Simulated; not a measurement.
## Sr2GaSbO6 (I4/m): the gap up the ladder of methods

What gap does each level of theory give for Sr2GaSbO6 (I4/m), and in what time?

Calculated with an electronic-structure code; density functionals, hybrids and G0W0, plane waves, PAW.

Most raw output is cut from this account.

In doubt: masses and optical values from hybrid runs of this build are listed as unsure (steps 7, 8), which bears on the screening that GW takes from such a start.

## Step 1: Starting point

Symmetry: I4/m, No. 87, tetragonal system. Conventional cell: a = 5.595 Å, b = 5.595 Å, c = 8.106 Å, α = 90.00°, β = 90.00°, γ = 90.00°. Nearest to Sr lie 12 O at 2.61 to 3.07 Å. Nearest to Ga lie 6 O at 2.00 to 2.04 Å. Sb has 6 O at 2.01 Å nearest. Nearest to O lie 1 Ga at 2.00 Å and 1 Sb at 2.01 Å and 4 Sr at 2.61 to 3.07 Å. Nearest to O lie 1 Sb at 2.01 Å and 1 Ga at 2.04 Å and 4 Sr at 2.80 Å. Farther neighbours and most contacts between anions are not listed.

The cell and positions are those that the Materials Project relaxed with its own functionals (PBE, PBE+U or r2SCAN), kept fixed. At the settings of the band run the largest force is still 0.06 eV/Å. Spin-orbit coupling is left out unless a step names it.

The logs state that the PAW files were generated under PBE.

## Step 2: LDA on the 6×6×6 mesh

Levels along a band path and on the mesh show where this functional puts the band edges.

This step: DFT, LDA, plane waves, PAW; PAW set soft_1.

Contents of input.yaml:

```yaml
crystal:
  lattice:
    - [-2.797294, 2.797294, 4.052986]
    - [2.797294, -2.797294, 4.052986]
    - [2.797294, 2.797294, -4.052986]
  atoms:
    - { symbol: Sr, position: [0.75, 0.25, 0.5] }
    - { symbol: Sr, position: [0.25, 0.75, 0.5] }
    - { symbol: Ga, position: [0.0, 0.0, 0.0] }
    - { symbol: Sb, position: [0.5, 0.5, 0.0] }
    - { symbol: O, position: [0.791948, 0.708613, 0.500561] }
    - { symbol: O, position: [0.291387, 0.791948, 0.083335] }
    - { symbol: O, position: [0.708613, 0.208052, 0.916665] }
    - { symbol: O, position: [0.208052, 0.291387, 0.499439] }
    - { symbol: O, position: [0.747908, 0.747908, 0.0] }
    - { symbol: O, position: [0.252092, 0.252092, 0.0] }
kpoints:
  mp_grid: { grid: [6, 6, 6] }
  band_path:
    path:
      - [[0.0, 0.0, 0.0], [0.0, 0.0, 0.5], [0.25, 0.25, 0.25], [0.0, 0.5, 0.0], [0.0, 0.0, 0.0], [0.5, 0.5, -0.5], [0.36908746, 0.63091254, -0.36908746]]
      - [[-0.36908746, 0.36908746, 0.36908746], [0.0, 0.0, 0.0]]
      - [[0.0, 0.0, 0.5], [-0.23817492, 0.23817492, 0.5]]
      - [[0.5, 0.5, -0.23817492], [0.5, 0.5, -0.5]]
    npoints: 10
hamiltonian:
  xc: lda
  pseudopotentials: { kind: paw, paw: { folder: soft_1 }, xc_functional: pbe }
scf:
  occupations: { method: fermi_dirac, width: 0.02 }
  n_extra_bands: 7
output:
  eigenvalues: true
  forces: true
  stress: true
  write_density: true
  write_potential: true
  elf: true
  volumetric_format: npy
```

Started as:

```console
$ dft run input.yaml --threads 2 --pin off --max-ram 92160MiB --backend cuda --events-out ev --progress --plain --runs-dir out --devices 1 --max-vram 13GiB
```

It took 11 s on 1 × NVIDIA H100 80GB HBM3 (shared by 6 runs) with 2 threads of AMD EPYC 7R13 (Zen 3), shared host; peak memory 1 GiB.

Numbers from this step:

| Property | Result |
| --- | --- |
| pressure | -10.81 GPa |
| filled bands | 42 |
| gap | 1.206 eV |
| valence top at | k = (0.000, 0.000, 0.167) |
| conduction bottom at | Γ |
| least direct gap | 1.209 eV |

Over mesh and path the gap is 1.206 eV, from k = (0.000, 0.000, 0.167) to k = Γ. The least direct gap found is 1.209 eV, at k = Γ. The pressure in this cell is -11 GPa; the cell is kept.

## Step 3: LDA+SOC on the 6×6×6 mesh

This run has two-component orbitals with spin-orbit coupling.

This step: DFT, LDA with spin-orbit coupling, plane waves, PAW; PAW set soft_1.

Contents of input.yaml:

```yaml
crystal:
  lattice:
    - [-2.797294, 2.797294, 4.052986]
    - [2.797294, -2.797294, 4.052986]
    - [2.797294, 2.797294, -4.052986]
  atoms:
    - { symbol: Sr, position: [0.75, 0.25, 0.5] }
    - { symbol: Sr, position: [0.25, 0.75, 0.5] }
    - { symbol: Ga, position: [0.0, 0.0, 0.0] }
    - { symbol: Sb, position: [0.5, 0.5, 0.0] }
    - { symbol: O, position: [0.791948, 0.708613, 0.500561] }
    - { symbol: O, position: [0.291387, 0.791948, 0.083335] }
    - { symbol: O, position: [0.708613, 0.208052, 0.916665] }
    - { symbol: O, position: [0.208052, 0.291387, 0.499439] }
    - { symbol: O, position: [0.747908, 0.747908, 0.0] }
    - { symbol: O, position: [0.252092, 0.252092, 0.0] }
kpoints:
  mp_grid: { grid: [6, 6, 6] }
  band_path:
    path:
      - [0.0, 0.0, 0.0]
      - [0.0, 0.0, 0.5]
      - [0.25, 0.25, 0.25]
      - [0.0, 0.5, 0.0]
      - [0.5, 0.5, -0.5]
      - [0.36908746, 0.63091254, -0.36908746]
      - [-0.36908746, 0.36908746, 0.36908746]
      - [-0.23817492, 0.23817492, 0.5]
      - [0.0, 0.0, 0.1666666667]
    npoints: 1
hamiltonian:
  xc: lda
  pseudopotentials: { kind: paw_fr, paw: { folder: soft_1 }, xc_functional: pbe }
scf:
  occupations: { method: fermi_dirac, width: 0.02 }
  n_extra_bands: 14
magnetization:
  noncollinear: true
  spin_orbit: true
output:
  eigenvalues: true
  forces: true
  stress: true
```

Run time: 16 s. Hardware: 1 × NVIDIA H100 80GB HBM3 (shared by 6 runs) with 2 threads; peak memory 1.1 GiB.

Numbers from this step:

```yaml
pressure: -10.82 GPa
gap: 1.207 eV
valence_top_at: Γ
conduction_bottom_at: Γ
least_direct_gap: 1.207 eV
```

Over mesh and listed points the gap is 1.207 eV, direct, at k = Γ. The pressure in this cell is -11 GPa; the cell is kept. LDA+SOC against LDA: 1.207 − 1.206 = +0.001 eV. Mesh, set of files and cutoff are the same, but the valence top lies at another k point, so this need not be the shift of one pair of states. The spin-orbit run sees mesh and listed points alone, so its gap is an upper bound: the coupling can move an edge off these points, and the change over the zone, its sign included where it is small, is not known.

## Step 4: HSE06 on the 4×4×4 mesh

HSE06 mixes in a quarter of exact exchange at short range.

This step: DFT, HSE06, plane waves, PAW; PAW set soft_1.

input.yaml, as its differences from that of step 3:

```diff
@@ -17,3 +17,3 @@
 kpoints:
-  mp_grid: { grid: [6, 6, 6] }
+  mp_grid: { grid: [4, 4, 4] }
   band_path:
@@ -31,13 +31,12 @@
 hamiltonian:
-  xc: lda
-  pseudopotentials: { kind: paw_fr, paw: { folder: soft_1 }, xc_functional: pbe }
+  xc: hse06
+  pseudopotentials: { kind: paw, paw: { folder: soft_1 } }
 scf:
-  occupations: { method: fermi_dirac, width: 0.02 }
-  n_extra_bands: 14
-magnetization:
-  noncollinear: true
-  spin_orbit: true
+  occupations: { method: fixed }
+  n_extra_bands: 7
 output:
   eigenvalues: true
-  forces: true
-  stress: true
+  write_density: true
+  write_potential: true
+  elf: true
+  volumetric_format: npy
```

Elapsed: 43 s, on 1 × NVIDIA H100 80GB HBM3 (shared by 6 runs) with 2 threads; peak memory 1.4 GiB; 60 s of CPU time.

Numbers from this step:

```yaml
gap: 2.824 eV
valence_top_at: k = (0.000, 0.000, 0.167)
conduction_bottom_at: Γ
least_direct_gap: 2.827 eV
exact_exchange_fraction: 0.25
```

Over mesh and listed points the gap is 2.824 eV, from k = (0.000, 0.000, 0.167) to k = Γ. The least direct gap found is 2.827 eV, at k = Γ. On the 4×4×4 mesh alone the same run gives 2.826 eV, so that mesh misses an edge of HSE06: 2.826 − 2.824 = +0.002 eV. HSE06 against LDA: 2.824 − 1.206 = +1.618 eV. The runs also differ in mesh (6×6×6 and 4×4×4), so how much of this comes from the functional alone is not known.

## Step 5: PBE0 on the 4×4×4 mesh

PBE0 mixes in a quarter of exact exchange at all distances.

This step: DFT, PBE0, plane waves, PAW; PAW set soft_1.

input.yaml, as its differences from that of step 4:

```diff
@@ -31,3 +31,3 @@
 hamiltonian:
-  xc: hse06
+  xc: pbe0
   pseudopotentials: { kind: paw, paw: { folder: soft_1 } }
```

It took 50 s on 1 × NVIDIA H100 80GB HBM3 (shared by 6 runs) with 2 threads; peak memory 1.4 GiB; 69 s of CPU time.

This step gave:

| Quantity | Value |
| --- | --- |
| gap | 3.539 eV |
| valence top at | k = (0.000, 0.000, 0.167) |
| conduction bottom at | Γ |
| least direct gap | 3.541 eV |
| exact-exchange fraction | 0.25 |

Over mesh and listed points the gap is 3.539 eV, from k = (0.000, 0.000, 0.167) to k = Γ. The least direct gap found is 3.541 eV, at k = Γ. On the 4×4×4 mesh alone the same run gives 3.541 eV, so that mesh misses an edge of PBE0: 3.541 − 3.539 = +0.002 eV. PBE0 against HSE06: 3.539 − 2.824 = +0.715 eV, with the same mesh, files and cutoff, and both edges at the same k points.

## Step 6: G0W0@LDA, 4×4×4 mesh, 582 empty bands, screening to 160 eV, PAW set soft_1 files

G0W0 replaces the xc potential by a self-energy built once from the orbitals of the start. Levels are corrected in the window of bands that the input names, at points of the mesh.

This step: G0W0 on LDA, plane waves, PAW; PAW set soft_1.

Contents of input.yaml:

```yaml
crystal:
  lattice:
    - [-2.797294, 2.797294, 4.052986]
    - [2.797294, -2.797294, 4.052986]
    - [2.797294, 2.797294, -4.052986]
  atoms:
    - { symbol: Sr, position: [0.75, 0.25, 0.5] }
    - { symbol: Sr, position: [0.25, 0.75, 0.5] }
    - { symbol: Ga, position: [0.0, 0.0, 0.0] }
    - { symbol: Sb, position: [0.5, 0.5, 0.0] }
    - { symbol: O, position: [0.791948, 0.708613, 0.500561] }
    - { symbol: O, position: [0.291387, 0.791948, 0.083335] }
    - { symbol: O, position: [0.708613, 0.208052, 0.916665] }
    - { symbol: O, position: [0.208052, 0.291387, 0.499439] }
    - { symbol: O, position: [0.747908, 0.747908, 0.0] }
    - { symbol: O, position: [0.252092, 0.252092, 0.0] }
kpoints:
  mp_grid: { grid: [4, 4, 4] }
hamiltonian:
  xc: lda
  pseudopotentials: { kind: paw, paw: { folder: soft_1 }, xc_functional: pbe }
scf:
  occupations: { method: fixed }
gw:
  n_empty_bands: 582
  ecut_chi: 160.0
  qp_bands: [v3, c3]
  qp_kpoints: band_edges
  screening: { model: contour_deformation }
```

Run time: 44 s. Hardware: 1 × NVIDIA H100 80GB HBM3 (shared by 6 runs) with 2 threads; peak memory 2.6 GiB.

Numbers from this step:

- bands summed: 624
- RPA ε∞ on this mesh (eigenvalues): 4.664, 4.676, 4.676
- plane waves in the screening matrix: 577
- G0W0 gap over the corrected points: 2.712 eV
- k of the valence top: -0.5, -0.5, -0.5
- k of the conduction bottom: 0, 0, 0
- starting gap on the mesh: 1.208 eV
- Z at the valence top: 0.7390
- Z at the conduction bottom: 0.7915
- least direct G0W0 gap over the corrected points: 2.716 eV

Over all 14 irreducible mesh points the G0W0 gap is 2.712 eV, from k = (-0.500, -0.500, -0.500) to k = Γ. The LDA gap of this run on the mesh is 1.208 eV. Other states bound it: the two that bound the G0W0 gap lie 1.243 eV apart in LDA, so state for state the correction is 2.712 − 1.243 = +1.469 eV, while gap against gap it is 2.712 − 1.208 = +1.504 eV. The program marks 5 of the 84 corrected levels as in doubt (Σc rises), neither edge state among them.

## Step 7: G0W0@HSE06, 4×4×4 mesh, 270 empty bands, screening to 96 eV, PAW set soft_1 files

This step: G0W0 on HSE06, plane waves, PAW; PAW set soft_1.

input.yaml, as its differences from that of step 6:

```diff
@@ -19,4 +19,4 @@
 hamiltonian:
-  xc: lda
-  pseudopotentials: { kind: paw, paw: { folder: soft_1 }, xc_functional: pbe }
+  xc: hse06
+  pseudopotentials: { kind: paw, paw: { folder: soft_1 } }
 scf:
@@ -24,4 +24,4 @@
 gw:
-  n_empty_bands: 582
-  ecut_chi: 160.0
+  n_empty_bands: 270
+  ecut_chi: 96
   qp_bands: [v3, c3]
```

Elapsed: 71 s, on 1 × NVIDIA H100 80GB HBM3 (shared by 6 runs) with 2 threads; peak memory 2 GiB; 92 s of CPU time.

This step gave:

* bands summed: 312
* RPA ε∞ on this mesh (eigenvalues): 3.467, 3.467, 3.500
* plane waves in the screening matrix: 275
* G0W0 gap over the corrected points: 3.603 eV
* k of the valence top: -0.5, -0.5, -0.5
* k of the conduction bottom: 0, 0, 0
* starting gap on the mesh: 2.826 eV
* Z at the valence top: 0.7904
* Z at the conduction bottom: 0.8431
* least direct G0W0 gap over the corrected points: 3.613 eV

Over all 14 irreducible mesh points the G0W0 gap is 3.603 eV, from k = (-0.500, -0.500, -0.500) to k = Γ. The HSE06 gap of this run on the mesh is 2.826 eV. The two states that bound the G0W0 gap lie that far apart at the start, so the correction of the gap is 3.603 − 2.826 = +0.777 eV. G0W0@HSE06 against G0W0@LDA with 312 bands (a further run, in the table below): 3.603 − 2.703 = +0.900 eV, with the same mesh, files and cutoffs, and both edges at the same k points.

## Step 8: G0W0@PBE0, 4×4×4 mesh, 270 empty bands, screening to 96 eV, PAW set soft_1 files

This step: G0W0 on PBE0, plane waves, PAW; PAW set soft_1.

input.yaml, as its differences from that of step 7:

```diff
@@ -19,3 +19,3 @@
 hamiltonian:
-  xc: hse06
+  xc: pbe0
   pseudopotentials: { kind: paw, paw: { folder: soft_1 } }
```

It took 86 s on 1 × NVIDIA H100 80GB HBM3 (shared by 6 runs) with 2 threads; peak memory 2 GiB.

Numbers from this step:

| Quantity | Value |
| --- | --- |
| bands summed | 312 |
| RPA ε∞ on this mesh (eigenvalues) | 3.286, 3.286, 3.318 |
| plane waves in the screening matrix | 275 |
| G0W0 gap over the corrected points | 3.804 eV |
| k of the valence top | -0.5, -0.5, -0.5 |
| k of the conduction bottom | 0, 0, 0 |
| starting gap on the mesh | 3.541 eV |
| Z at the valence top | 0.8019 |
| Z at the conduction bottom | 0.8525 |
| least direct G0W0 gap over the corrected points | 3.814 eV |

Over all 14 irreducible mesh points the G0W0 gap is 3.804 eV, from k = (-0.500, -0.500, -0.500) to k = Γ. The PBE0 gap of this run on the mesh is 3.541 eV. The two states that bound the G0W0 gap lie that far apart at the start, so the correction of the gap is 3.804 − 3.541 = +0.263 eV. G0W0@PBE0 against G0W0@HSE06 with 312 bands: 3.804 − 3.603 = +0.201 eV, with the same mesh, files and cutoffs, and both edges at the same k points.

## Step 9: Gap and time by level

Each gap is the least one over the points named; times are wall times on shared hosts, not benchmarks. A G0W0 time includes the run's own self-consistent start. Runs with listed points see these and the mesh alone, so an edge that moves elsewhere is missed. Rows marked * are further runs, not shown as steps, whose inputs differ from the G0W0 step on the same start in the columns given; solver thresholds can differ too.

| level | mesh | files, cutoff | bands summed, screening | points | gap (eV) | valence top | conduction bottom | least direct gap (eV) | time |
| --- | --- | --- | --- | --- | --- | --- | --- | --- | --- |
| LDA | 6×6×6 | soft_1 PAW, 420 eV | - | mesh and path | 1.206 | (0.000, 0.000, 0.167) | Γ | 1.209 | 11 s |
| LDA+SOC | 6×6×6 | soft_1 PAW, 420 eV | - | mesh and listed points | 1.207 | Γ | Γ | 1.207 | 16 s |
| HSE06 | 4×4×4 | soft_1 PAW, 420 eV | - | mesh and listed points | 2.824 | (0.000, 0.000, 0.167) | Γ | 2.827 | 43 s |
| PBE0 | 4×4×4 | soft_1 PAW, 420 eV | - | mesh and listed points | 3.539 | (0.000, 0.000, 0.167) | Γ | 3.541 | 50 s |
| G0W0@LDA* | 4×4×4 | soft_1 PAW, 420 eV | 137, 48 eV | all 14 irreducible mesh points | 2.804 | Γ | Γ | 2.804 | 19 s |
| G0W0@LDA* | 4×4×4 | soft_1 PAW, 420 eV | 312, 96 eV | all 14 irreducible mesh points | 2.703 | (-0.500, -0.500, -0.500) | Γ | 2.707 | 41 s |
| G0W0@LDA | 4×4×4 | soft_1 PAW, 420 eV | 624, 160 eV | all 14 irreducible mesh points | 2.712 | (-0.500, -0.500, -0.500) | Γ | 2.716 | 44 s |
| G0W0@LDA* | 2×2×2 | soft_1 PAW, 420 eV | 312, 96 eV | all 4 irreducible mesh points | 2.505 | (-0.500, -0.500, -0.500) | Γ | 2.527 | 15 s |
| G0W0@HSE06 | 4×4×4 | soft_1 PAW, 420 eV | 312, 96 eV | all 14 irreducible mesh points | 3.603 | (-0.500, -0.500, -0.500) | Γ | 3.613 | 71 s |
| G0W0@PBE0 | 4×4×4 | soft_1 PAW, 420 eV | 312, 96 eV | all 14 irreducible mesh points | 3.804 | (-0.500, -0.500, -0.500) | Γ | 3.814 | 86 s |

## Step 10: Summary of results

* LDA, over mesh and path: 1.206 eV
* LDA+SOC, over mesh and listed points: 1.207 eV
* HSE06, over mesh and listed points: 2.824 eV
* PBE0, over mesh and listed points: 3.539 eV
* G0W0@LDA (624 bands, 4×4×4), over all 14 irreducible mesh points: 2.712 eV
* G0W0@HSE06, over all 14 irreducible mesh points: 3.603 eV
* G0W0@PBE0, over all 14 irreducible mesh points: 3.804 eV
* known limits: finite bands, screening cutoff and k mesh; no spin-orbit coupling in G0W0; d shells not analysed

The rows run from 1.206 eV (LDA) to 3.804 eV (G0W0@PBE0). They differ in mesh, bands and screening cutoff of G0W0 and the points over which the gap was sought as well as in level, so only pairs that share these are like for like. PBE0 against HSE06: 3.539 − 2.824 = +0.715 eV, with the same mesh, files and cutoff, and both edges at the same k points. G0W0@HSE06 against G0W0@LDA with 312 bands: 3.603 − 2.703 = +0.900 eV, with the same mesh, files and cutoffs, and both edges at the same k points. G0W0@PBE0 against G0W0@HSE06 with 312 bands: 3.804 − 3.603 = +0.201 eV, with the same mesh, files and cutoffs, and both edges at the same k points. G0W0@LDA (624 bands, 4×4×4) moves the gap of its own start on the mesh by 2.712 − 1.208 = +1.504 eV, with other states at the edges (they lie 1.243 eV apart at the start). Over mesh and path, LDA puts the valence top at k = (0.000, 0.000, 0.167), where no G0W0 correction was computed. The G0W0 gap over the whole zone is therefore not known from this run; at its settings it can only be equal to or under the 2.712 eV found, and no correction is carried over from another point. For the start itself the gap is 1.206 eV over mesh and path and 1.208 eV on the mesh of the G0W0 run, in runs that differ in mesh (6×6×6 and 4×4×4). G0W0@HSE06 moves the gap of its own start on the mesh by 3.603 − 2.826 = +0.777 eV, between the same two levels. Over mesh and listed points, HSE06 puts the valence top at k = (0.000, 0.000, 0.167), where no G0W0 correction was computed. The G0W0 gap over the whole zone is therefore not known from this run; at its settings it can only be equal to or under the 3.603 eV found, and no correction is carried over from another point. For the start itself the gap is 2.824 eV over mesh and listed points and 2.826 eV on the mesh of the G0W0 run. G0W0@PBE0 moves the gap of its own start on the mesh by 3.804 − 3.541 = +0.263 eV, between the same two levels. Over mesh and listed points, PBE0 puts the valence top at k = (0.000, 0.000, 0.167), where no G0W0 correction was computed. The G0W0 gap over the whole zone is therefore not known from this run; at its settings it can only be equal to or under the 3.804 eV found, and no correction is carried over from another point. For the start itself the gap is 3.539 eV over mesh and listed points and 3.541 eV on the mesh of the G0W0 run. What spin-orbit coupling does to the G0W0 levels was not computed, so no sum with the G0W0 gap is formed. For G0W0@LDA: from 137 bands and 48 eV to 624 bands and 160 eV the gap moves by 2.712 − 2.804 = −0.092 eV (rung by rung 2.804, 2.703, 2.712 eV); bands and screening cutoff rise together, so their parts are not told apart. The states that bound the gap change along the series, so no limit is drawn and it is not known. The other G0W0 rows are shown at one basis each (312 bands), so their distance from the limit is not known here. With the 2×2×2 mesh in place of the 4×4×4 mesh and all else as in the G0W0@LDA row with 312 bands, the gap differs by 2.505 − 2.703 = −0.198 eV, and that of the start by 1.174 − 1.208 = −0.034 eV. For G0W0@LDA (624 bands, 4×4×4): the program marks 5 of the 84 corrected levels as in doubt (Σc rises), neither edge state among them. The G0W0 runs are scalar-relativistic. One-shot GW is known to converge slowly in bands for compounds with shallow d shells. The cell holds Ga; the filling of the d shell and its place against the gap were not analysed here. G0W0@LDA runs of this series with other atomic data on the same mesh, not shown as steps, give 2.700 eV (hard PAW, 1020 eV, 319 bands, screening to 96 eV; the table's row with the same empty bands and screening cutoff has 2.703 eV); where bands and cutoffs differ too, the part of the files is not isolated.

[Paths, hosts, dates, memory and timing lines, banners, echoed tables and standing remarks are left out of the program output.]

[Logs are printed without paths, hosts, clocks, repeated set-up lines and the standing remarks that a program may print on its own settings, such as how far it seeks lower states.]

[Runs of the session that timed out or met a known fault of the program may be left out.]

[Cells called generated may have been cut or substituted from an entry of the Crystallography Open Database or the Materials Project.]

[Hosts, paths, dates, database ids (printed as entryN), source tags and the programs' standing remarks are cut or masked in the printed files.]

[Where an RPA ε∞ is given, it is that of the G0W0 mesh and is not shown converged in it. Names of k-points follow the symmetry that the program found, which can be lower than the space group named. Band edges on a path are those of the sampled points; other points can move an edge, and change direct to indirect where valleys lie close.]

[Hybrid gaps are those of their k-mesh and are not shown converged in it.]
